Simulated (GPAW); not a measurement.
# Calculated records

## Cr L₃ ELNES/XANES of MgCr2O4 (Fd-3m) from DFT

The structure is cubic, space group Fd-3m (No. 227). The conventional cell has a = 8.329 Å, b = 8.329 Å, c = 8.329 Å, α = 90.00°, β = 90.00°, γ = 90.00°. Cr has 6 O at 1.99 Å nearest. Nearest to Mg lie 4 O at 1.97 Å. Nearest to O lie 1 Mg at 1.97 Å and 3 Cr at 1.99 Å. Farther neighbours and most contacts between anions are not listed.

```
method                                          : X-ray absorption from dipole matrix elements to empty bands, plane-wave PAW LDA+U (and 1 further level or step)
program                                         : GPAW 26.7.0
settings of one run                             : Hubbard u Cr: 3 eV, absorber element Cr, edge L3, core hole FCH, cutoff 500 eV, 3×3×3 k-mesh, smearing width 0.02 eV, collinear spin, charge keyword 0 e, hole distance 5.889 Å, k mesh spectrum 3×3×3, empty bands 109, core width tabulated 0.27 eV, starting moments on Cr, summing to 0 μB
cost                                            : 6 runs, 11 min in all on 4 MPI ranks of Arm Neoverse V2, shared host (the runs of this entry)
notes                                           : The holes are only 5.9 Å apart, so the shape is probably not converged with cell size; no larger cell was run here. The mesh is coarse (0.44 Å⁻¹ between points), so small maxima may be mesh ripples. The structure is a published determination, not relaxed.
absorber and edge                               : Cr L₃, atom 1 of the ground-state input (counted from 1)
surroundings                                    : 6 O at 1.99 Å (octahedral, site symmetry -3m)
highest intensity below 24 eV                   : 1.2 eV above the zero, height 9.83
photon energy of the zero, with the added terms : 573.3 eV (raw 576.6 eV; uncertain by a few eV)
```

The Cr L₃ edge of atom 1, with 6 O at 1.99 Å (octahedral, site symmetry -3m), has its highest intensity of the first 24 eV at 1.2 eV above the zero, near 575 eV in photon energy (uncertain by a few eV), 9.8 times the mean level of the first 20 eV (Gaussian full width 0.9 eV up to 4 eV, rising linearly to 3.5 eV at 25 eV). With each curve scaled to its own mean, the area from −2 to 6 eV with the hole is 18.1 against 17.0, and the centre of weight from −1 to 20 eV moves by -0.9 eV; the shape changes all the same, by 46 % r.m.s.

[Logs are printed without paths, hosts, clocks, repeated set-up lines and the standing remarks that a program may print on its own settings, such as how far it seeks lower states.]

[Hosts, paths, dates, database ids (printed as entryN), source tags and the programs' standing remarks are cut or masked in the printed files.]

[Lists of maxima count a maximum above −3 eV only where it reaches 4 % of the highest in the window and stands out from its surroundings by 2 % of it (1.5 % where it reaches 55 %); shoulders and weaker maxima are passed over, and of the rest the first, up to two pre-edge ones and the few strongest are named.]
